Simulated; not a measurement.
# Pd (Fm-3m): phonon-mediated transition temperature

Aim: the phonon-mediated transition temperature of Pd (Fm-3m) at ambient pressure, over a range of μ*. The cell shown first is a relaxed one, from steps not shown here.

Calculated with an electronic-structure code; DFT PBE, scalar-relativistic, plane waves, PAW.

## (1) The cell after earlier relaxation steps

Symmetry: Fm-3m, No. 225, cubic system. The conventional cell has a = 3.945 Å, b = 3.945 Å, c = 3.945 Å, α = 90.00°, β = 90.00°, γ = 90.00°. Pd has 12 Pd at 2.79 Å nearest.

## (2) Resistivity: q 3×3×3, k 9×9×9, scattering 16×16×16

The run that gives the couplings also evaluates McMillan's and Allen and Dynes's formulas and, where asked, the Eliashberg equations, over a range of μ*.

The input, input.yaml:

```yaml
crystal:
  lattice:
    - [0.0, 1.9723279799, 1.9723279799]
    - [1.9723279799, 0.0, 1.9723279799]
    - [1.9723279799, 1.9723279799, 0.0]
  atoms:
    - { symbol: Pd, position: [0.0, 0.0, 0.0] }
kpoints:
  mp_grid: { grid: [9, 9, 9] }
hamiltonian:
  xc: pbe
scf:
  occupations: { method: methfessel_paxton, width: 0.2 }
output:
  eigenvalues: true
phonons:
  method: dfpt
  qmesh: [3, 3, 3]
  temperatures: { t_max: 1000, t_step: 50 }
  qpath:
    path:
      - [[0.0, 0.0, 0.0], [0.5, 0.0, 0.5], [0.625, 0.25, 0.625]]
      - [[0.375, 0.375, 0.75], [0.0, 0.0, 0.0], [0.5, 0.5, 0.5], [0.5, 0.25, 0.75], [0.5, 0.0, 0.5]]
    npoints: 10
  electrical_resistivity:
    mesh: [16, 16, 16]
    temperatures: [20.0, 50.0, 80.0, 100.0, 150.0, 200.0, 273.0, 300.0, 400.0, 500.0, 600.0, 800.0]
  superconductivity: { mesh: [16, 16, 16] }
```

Launch:

```sh
$ dft run input.yaml --threads 4 --pin off --max-ram 10240MiB --backend cpu --events-out ev --progress --plain --runs-dir out
```

Numbers of over 12 decimals in the logs are rounded to 6 here.

Output:

```text
Engine: dft, aarch64-unknown-linux-gnu
Pseudopotentials: kind: paw
Pseudopotential: Pd, paw, valence charge 18, recommended cutoff 420 eV (normal), Pd.paw
Functional definition: PBE
  parameter kappa = 0.804
  parameter beta = 0.066725
  exchange = pbe_x(kappa = kappa, mu = beta*pi^2/3)
  correlation = pbe_c(beta = beta)
Crystal: 1 atoms, lattice volume = 15.345 Å³
Basis set: ecut = 420 eV, 307 PW (Γ), exchange–correlation on 40×40×40 points (8 copies of the dense FFT grid, shifted against one another)
Bands: 13, of which v1, the nominal top of the filled ones, is band 9 counted from 1 (8 counted from 0)
Symmetry: 48 space group operations
k-points: 35 of 729
Non-local potential: Pd, projectors of the file, l = 0: 2, l = 1: 2, l = 2: 2, l = 3: 1
PAW form: soft (Blöchl's): semilocal exchange-correlation on the pseudo side does not see the compensation charge
PAW one-centre angular grid: Pd, 590 points (default); XC on 64 Gauss nodes
Initial density: superposition of atomic densities (neutral atoms: chi_scale 0, normalization atom), corrected by the library's trained network
Initial wavefunctions: pseudopotential atomic-orbital guess
Functional: x = pbe(κ = 0.804, μ = 0.219515), c = pbe(β = 0.066725)
SCF iter   1: F=—  HF=-6972.852601 eV  |F-HF|=—  |Δ(HF+E_count)|=         —  Δρ=6.32e-3  dr2=8.66e-4  ethr=1.77e-3  ⟨swp⟩=4.9  Hψ=2450  notcnv=0
preconditioner: auto → none  [metal: Δε(μ)=0.045 eV  Ē_g=13.864 eV  σ=0.200 eV  W_gap=0.19  n_scr=8 (ndim 8)  ℏωp=30.0 eV  f_vac=0.000  D(μ)=2.68/eV (n_scr^D=58)  sad-step TF]
SCF iter   2: F=—  HF=-6972.852651 eV  |F-HF|=—  |Δ(HF+E_count)|=   5.03e-5  S|Δr|=    0.00e0  Δρ=3.31e-3  dr2=2.46e-4  ethr=4.81e-6  ⟨swp⟩=1.4  Hψ=781  notcnv=0
SCF iter   3: F=—  HF=-6972.852716 eV  |F-HF|=—  |Δ(HF+E_count)|=   6.46e-5  S|Δr|=    0.00e0  Δρ=3.05e-4  dr2=8.42e-6  ethr=1.37e-6  ⟨swp⟩=1.0  Hψ=456  notcnv=0
SCF iter   4: F=—  HF=-6972.852715 eV  |F-HF|=—  |Δ(HF+E_count)|=   8.65e-7  S|Δr|=    0.00e0  Δρ=1.02e-4  dr2=1.01e-6  ethr=4.68e-8  ⟨swp⟩=2.4  Hψ=702  notcnv=0
SCF iter   5: F=—  HF=-6972.852709 eV  |F-HF|=—  |Δ(HF+E_count)|=   6.14e-6  S|Δr|=    0.00e0  Δρ=2.63e-5  dr2=3.13e-8  ethr=5.60e-9  ⟨swp⟩=2.6  Hψ=628  notcnv=0
SCF iter   6: F=—  HF=-6972.852709 eV  |F-HF|=—  |Δ(HF+E_count)|=   5.09e-8  S|Δr|=    0.00e0  Δρ=3.53e-6  dr2=3.85e-10  ethr=1.74e-10  ⟨swp⟩=2.1  Hψ=649  notcnv=0
SCF iter   7: F=—  HF=-6972.852709 eV  |F-HF|=—  |Δ(HF+E_count)|=  5.33e-10  S|Δr|=    0.00e0  Δρ=4.98e-7  dr2=1.01e-11  ethr=2.14e-12  ⟨swp⟩=2.5  Hψ=716  notcnv=0
SCF iter   8: F=-6972.852709 eV  HF=-6972.852709 eV  |F-HF|=9.09e-13  |Δ(HF+E_count)|=  9.09e-13  S|Δr|=    0.00e0  Δρ=3.54e-8  dr2=6.11e-14  ethr=1.00e-12  ⟨swp⟩=4.1  Hψ=1573  notcnv=0
SCF 1 converged in 8 iterations: F = -6972.852709 eV  dr2 = 6.11e-14
  greatest PAW one-centre occupation: 0.999 electrons in one spin orbital (limit 2), on the Pd atom at site 0 (counted from 0), in its partial waves of l = 0
NSCF: frozen V_eff on 35 k-points
NSCF: frozen V_eff on 75 k-points
DFPT response loops at q = (0, 0, 0) (fractional): preconditioner auto → Kerker (q_TF=auto, 2.802 Å⁻¹) (partly filled bands, converged f_vac=0.000); β = 1.00, the filter's whole step (`scf.mixing.beta` (0.50) is not read by the response loops under this deck's `scf.mixing.preconditioner`; to damp them name `kerker` or `kerker_dos`, under which they read `scf.mixing.beta`, and type it under 1.00, their step now; both keys bind the ground state too); Broyden in place of MSR1
NSCF: frozen V_eff on 810 k-points
DFPT response loops at q = (0, 0, 0.333333) (fractional): mixed as the last ones told, above
NSCF: frozen V_eff on 450 k-points
DFPT response loops at q = (0, 0.333333, 0.333333) (fractional): mixed as the last ones told, above
NSCF: frozen V_eff on 810 k-points
DFPT response loops at q = (0, 0.333333, -0.333333) (fractional): mixed as the last ones told, above
SCF iter   1: F=—  HF=-6972.852601 eV  |F-HF|=—  |Δ(HF+E_count)|=         —  Δρ=6.32e-3  dr2=8.66e-4  ethr=1.77e-3  ⟨swp⟩=4.9  Hψ=2450  notcnv=0
SCF iter   2: F=—  HF=-6972.852651 eV  |F-HF|=—  |Δ(HF+E_count)|=   5.03e-5  S|Δr|=    0.00e0  Δρ=3.31e-3  dr2=2.46e-4  ethr=4.81e-6  ⟨swp⟩=1.4  Hψ=781  notcnv=0
SCF iter   3: F=—  HF=-6972.852716 eV  |F-HF|=—  |Δ(HF+E_count)|=   6.46e-5  S|Δr|=    0.00e0  Δρ=3.05e-4  dr2=8.42e-6  ethr=1.37e-6  ⟨swp⟩=1.0  Hψ=456  notcnv=0
SCF iter   4: F=—  HF=-6972.852715 eV  |F-HF|=—  |Δ(HF+E_count)|=   8.65e-7  S|Δr|=    0.00e0  Δρ=1.02e-4  dr2=1.01e-6  ethr=4.68e-8  ⟨swp⟩=2.4  Hψ=702  notcnv=0
SCF iter   5: F=—  HF=-6972.852709 eV  |F-HF|=—  |Δ(HF+E_count)|=   6.14e-6  S|Δr|=    0.00e0  Δρ=2.63e-5  dr2=3.13e-8  ethr=5.60e-9  ⟨swp⟩=2.6  Hψ=628  notcnv=0
SCF iter   6: F=—  HF=-6972.852709 eV  |F-HF|=—  |Δ(HF+E_count)|=   5.09e-8  S|Δr|=    0.00e0  Δρ=3.53e-6  dr2=3.85e-10  ethr=1.74e-10  ⟨swp⟩=2.1  Hψ=649  notcnv=0
SCF iter   7: F=—  HF=-6972.852709 eV  |F-HF|=—  |Δ(HF+E_count)|=  5.33e-10  S|Δr|=    0.00e0  Δρ=4.98e-7  dr2=1.01e-11  ethr=2.14e-12  ⟨swp⟩=2.5  Hψ=716  notcnv=0
SCF iter   8: F=-6972.852709 eV  HF=-6972.852709 eV  |F-HF|=1.82e-12  |Δ(HF+E_count)|=  9.09e-13  S|Δr|=    0.00e0  Δρ=3.52e-8  dr2=6.00e-14  ethr=1.00e-12  ⟨swp⟩=2.0  Hψ=915  notcnv=0
SCF 2 converged in 8 iterations: F = -6972.852709 eV  dr2 = 6.00e-14
NSCF: frozen V_eff on 35 k-points
NSCF: frozen V_eff on 72 k-points
[...]
SCF converged after 8 iterations
Stability not checked: this state was not tested for a lower state beside it, because cold or Methfessel-Paxton smearing, or corrected tetrahedra, fill the levels in a way that the test cannot read (fill_not_monotonic; see scf.lower_state_search)
Free energy (F): -6972.852709 eV
Harris-Foulkes:  -6972.852709 eV  (|F-HF|=9.09e-13)
Internal energy: -6972.847812 eV  (E = F + TS)
E sigma→0 (E₀):  -6972.851485 eV
Entropy (-TS):   -0.004897 eV (-4.897 meV/atom)
Fermi energy:    18.728198 eV
--- Per-component energies (eV) ---
  E_band       = -153.069250
  E_kinetic    = 512.899053
  E_local      = -1803.343970  (includes V_loc(G=0)·N_el)
  E_nonlocal   = 217.061729
  E_hartree    = 730.426762
  E_xc         = -168.466018
  E_vxc        = -211.340002  (∫ρ·V_xc dr)
  E_paw        = -3750.085712  (= ΣΔE_a)
  E_vpaw       = -329.199787  (= ΣTr[D̂ρ^β])
  E_aug_tail   = 0.000202  (compensation charges beyond the density's cutoff)
  E_ewald      = -2711.339857
  E_smearing   = -0.004897  (= −TS)
  E_closure    = 0.000000  (closes the sum)
  Σ components = -6972.852709   (vs F -6972.852709, Δ=0.00e0)
--- Band table (eV; the first three rows and the last of 35) ---
[...]
600.00      1.6113e1              no      1.6113e1      1.6113e1      1.6113e1        1.9979e1          1.5829e1
    800.00      1.8855e1              no      1.8855e1      1.8855e1      1.8855e1        2.5772e1          1.8685e1
  mean free path at 20 K (of a tensor a third of its trace): 9092 nm by what each carries, 2933 by the Fermi surface alone
  mean free path at 50 K (of a tensor a third of its trace): 174 nm by what each carries, 84.8 by the Fermi surface alone
  Hall coefficient in a weak field at 50 K (a third of the trace): -4.646e-11 m³/C (as a tensor it moves by 2.0 % between the two finest meshes); by each state's relaxation time: -3.995e-11 m³/C; by a constant relaxation time: -1.406e-10 m³/C
  mean free path at 80 K (of a tensor a third of its trace): 49.2 nm by what each carries, 27.5 by the Fermi surface alone
  Hall coefficient in a weak field at 80 K (a third of the trace): -3.262e-11 m³/C (as a tensor it moves by 14.3 % between the two finest meshes); by each state's relaxation time: -2.861e-11 m³/C; by a constant relaxation time: -1.405e-10 m³/C
  mean free path at 100 K (of a tensor a third of its trace): 31.6 nm by what each carries, 18.5 by the Fermi surface alone
  Hall coefficient in a weak field at 100 K (a third of the trace): -2.797e-11 m³/C (as a tensor it moves by 19.3 % between the two finest meshes); by each state's relaxation time: -2.509e-11 m³/C; by a constant relaxation time: -1.403e-10 m³/C
  mean free path at 150 K (of a tensor a third of its trace): 17.1 nm by what each carries, 10.4 by the Fermi surface alone
  Hall coefficient in a weak field at 150 K (a third of the trace): -2.392e-11 m³/C (as a tensor it moves by 21.2 % between the two finest meshes); by each state's relaxation time: -2.226e-11 m³/C; by a constant relaxation time: -1.396e-10 m³/C
  mean free path at 200 K (of a tensor a third of its trace): 12.2 nm by what each carries, 7.43 by the Fermi surface alone
  Hall coefficient in a weak field at 200 K (a third of the trace): -2.396e-11 m³/C (as a tensor it moves by 16.2 % between the two finest meshes); by each state's relaxation time: -2.268e-11 m³/C; by a constant relaxation time: -1.391e-10 m³/C
  mean free path at 273 K (of a tensor a third of its trace): 9.01 nm by what each carries, 5.35 by the Fermi surface alone
  Hall coefficient in a weak field at 273 K (a third of the trace): -2.654e-11 m³/C (as a tensor it moves by 7.1 % between the two finest meshes); by each state's relaxation time: -2.545e-11 m³/C; by a constant relaxation time: -1.384e-10 m³/C
  mean free path at 300 K (of a tensor a third of its trace): 8.31 nm by what each carries, 4.87 by the Fermi surface alone
  Hall coefficient in a weak field at 300 K (a third of the trace): -2.797e-11 m³/C (as a tensor it moves by 4.0 % between the two finest meshes); by each state's relaxation time: -2.689e-11 m³/C; by a constant relaxation time: -1.382e-10 m³/C
  mean free path at 400 K (of a tensor a third of its trace): 6.80 nm by what each carries, 3.72 by the Fermi surface alone
  Hall coefficient in a weak field at 400 K (a third of the trace): -3.523e-11 m³/C (as a tensor it moves by 4.1 % between the two finest meshes); by each state's relaxation time: -3.405e-11 m³/C; by a constant relaxation time: -1.375e-10 m³/C
  mean free path at 500 K (of a tensor a third of its trace): 6.37 nm by what each carries, 3.09 by the Fermi surface alone
  Hall coefficient in a weak field at 500 K (a third of the trace): -5.012e-11 m³/C (as a tensor it moves by 3.8 % between the two finest meshes); by each state's relaxation time: -4.724e-11 m³/C; by a constant relaxation time: -1.369e-10 m³/C
  mean free path at 600 K (of a tensor a third of its trace): 6.53 nm by what each carries, 2.71 by the Fermi surface alone
  Hall coefficient in a weak field at 600 K (a third of the trace): -7.399e-11 m³/C (as a tensor it moves by 5.3 % between the two finest meshes); by each state's relaxation time: -6.712e-11 m³/C; by a constant relaxation time: -1.362e-10 m³/C
  mean free path at 800 K (of a tensor a third of its trace): 7.72 nm by what each carries, 2.31 by the Fermi surface alone
  Hall coefficient in a weak field at 800 K (a third of the trace): -1.398e-10 m³/C (as a tensor it moves by 9.0 % between the two finest meshes); by each state's relaxation time: -1.202e-10 m³/C; by a constant relaxation time: -1.344e-10 m³/C
  the resistivity times a path that all electrons share, by the Fermi surface of the deck's mesh alone (a third of the trace): 4.364e-16 Ω·m²
  not converged in the mesh (λ; λ_tr; the resistivity at 20 K by 12.49 %; the resistivity at 50 K by 3.39 %; the resistivity at 80 K by 5.43 %; the resistivity at 100 K by 6.75 %; the resistivity at 150 K by 8.46 %; the resistivity at 200 K by 8.81 %; the resistivity at 273 K by 8.39 %; the resistivity at 300 K by 8.09 %; the resistivity at 400 K by 7.30 %; the resistivity at 500 K by 6.45 %; the resistivity at 600 K [...]
  vibrations of 27 cells: unjudged by the run; compare a larger repeat
  the changes of the potential over all sites missed a rigid shift's by 0.00 % (the site terms' by 0.03 %)
  at the force constants' own smearing the fine mesh and the k-points of their solves give squared frequencies that differ by 3.0 % of the larger at the most, at (0, 0.3333, -0.3333)
--- Superconductivity: potentials and phonons of a 3×3×3 supercell ---
           mesh         λ    ħω_log (meV)  μ* declared at (meV)
       16×16×16    0.3399          13.145               15.051
          8×8×8    0.3279          13.675               15.396
          4×4×4    0.1022          15.009               16.159
  λ by the species' shares of the modes' patterns: Pd 0.3399
  with the Fermi level up to 26.9 meV (the hardest mode) off, states and modes as they are: density of states 1.1940 to 2.2866 /eV of one spin and cell, λ 0.3002 to 0.4011
  transition temperature on the deck's mesh (K), isotropic and anisotropic, restricted to the Fermi surface (FSR) and over the full bandwidth (FBW), and the last with the density of states resolved in a narrower window:
        μ*   McMillan   Allen–Dynes      iso. FSR      iso. FBW    aniso. FSR    aniso. FBW  narrow window
      0.08      0.411         0.417         0.379         0.380         0.650         0.655          0.653
      0.10      0.218         0.221         0.195         0.195         0.402         0.403          0.403
      0.12      0.099         0.100    none_found    none_found         0.231         0.231          0.231
      0.13      0.061         0.062    none_found    none_found         0.170         0.169          0.170
      0.14      0.036         0.036    none_found    none_found         0.123         0.121          0.122
      0.16      0.009         0.009    none_found    none_found    none_found    none_found     none_found
      0.20      0.000         0.000    none_found    none_found    none_found    none_found     none_found
  none_found: no transition down to 0.1 K
  isotope coefficients −∂ln Tc/∂ln M under μ* = 0.13, the force constants as they are, of the isotropic transitions restricted to the Fermi surface and over the full bandwidth: Pd - and -
  gaps at the Fermi level over the full bandwidth under μ* = 0.1, 0.101 K: 0.019 to 0.169 meV
  gaps at the Fermi level over the full bandwidth under μ* = 0.13, 0.042 K: 0.005 to 0.076 meV
  not converged in the mesh (λ, the transition temperature): between neighbouring meshes, the two finest first, λ moves by 3.54 % and 68.82 % and the anisotropic transition temperature over the full bandwidth at μ* = 0.13 by 44.15 % and (not known); converged means that the two finest part by at most 2.00 % and 5.00 %
  vibrations of 27 cells: unjudged by the run; compare a larger repeat
  the changes of the potential over all sites missed a rigid shift's by 0.00 % (the site terms' by 0.03 %)
  at the force constants' own smearing the fine mesh and the k-points of their solves give squared frequencies that differ by 3.0 % of the larger at the most, at (0, 0.3333, -0.3333)
```

Elapsed: 60 s, on 4 threads of Arm Neoverse V2, shared host; peak memory 1.6 GiB.

The column dr2 measures how far the density is from self-consistency, as an energy; F and HF (Harris–Foulkes) agree once it is small.

This step gave:

| Property | Result |
| --- | --- |
| volume per atom | 15.35 Å³ |
| metallic on mesh | yes |
| gap on the k-mesh | 0 eV |
| zero point energy | 0.02638 eV/cell |
| share of imaginary modes in the plain interpolation between solved wavevectors | 0 |
| highest frequency, solved or plainly interpolated | 212.6 cm⁻¹ |
| Debye temperature (second moment) | 273 K |
| resistivity at 300 K | 8.964 μΩ cm |
| coupling constant λ | 0.3399 |
| density of states at the Fermi level | 1.388 states/eV a spin and cell |
| log mean phonon energy ħω_log | 13.15 meV |
| transport coupling constant λ_tr | 0.4543, 0.4543, 0.4543 (xx, yy, zz) |
| Drude plasma energy | 7.146, 7.146, 7.146 eV (xx, yy, zz) |
| resistivity times mean free path | 4.364, 4.364, 4.364 × 10⁻¹⁶ Ω m² (xx, yy, zz) |
| second-moment phonon energy ħω₂ | 15.05 meV |
| coupling λ by branch | 0.191, 0.104, 0.0444 (branches by rank of frequency) |

An empty cell: under 1 mK by a formula, or no transition down to the floor of the Eliashberg search. Transition temperatures:

```
  μ*  McMillan Tc (K)  Allen–Dynes Tc (K)  isotropic Fermi-surface Tc (K)  isotropic full bandwidth Tc (K)  anisotropic Fermi-surface Tc (K)  anisotropic full bandwidth Tc (K)  anisotropic narrow window Tc (K)
0.08            0.411               0.417                           0.379                             0.38                              0.65                              0.655                             0.653
 0.1            0.218               0.221                           0.195                            0.195                             0.402                              0.403                             0.403
0.12           0.0987              0.0998                               -                                -                             0.231                              0.231                             0.231
0.13           0.0614               0.062                               -                                -                              0.17                              0.169                              0.17
0.14           0.0357               0.036                               -                                -                             0.123                              0.121                             0.122
0.16          0.00921             0.00929                               -                                -                                 -                                  -                                 -
 0.2                -                   -                               -                                -                                 -                                  -                                 -
```

[end of part 1 of 3]

[Logs are printed without paths, hosts, clocks, repeated set-up lines and the standing remarks that a program may print on its own settings, such as how far it seeks lower states.]

[Hosts, paths, dates, database ids (printed as entryN), source tags and the programs' standing remarks are cut or masked in the printed files.]
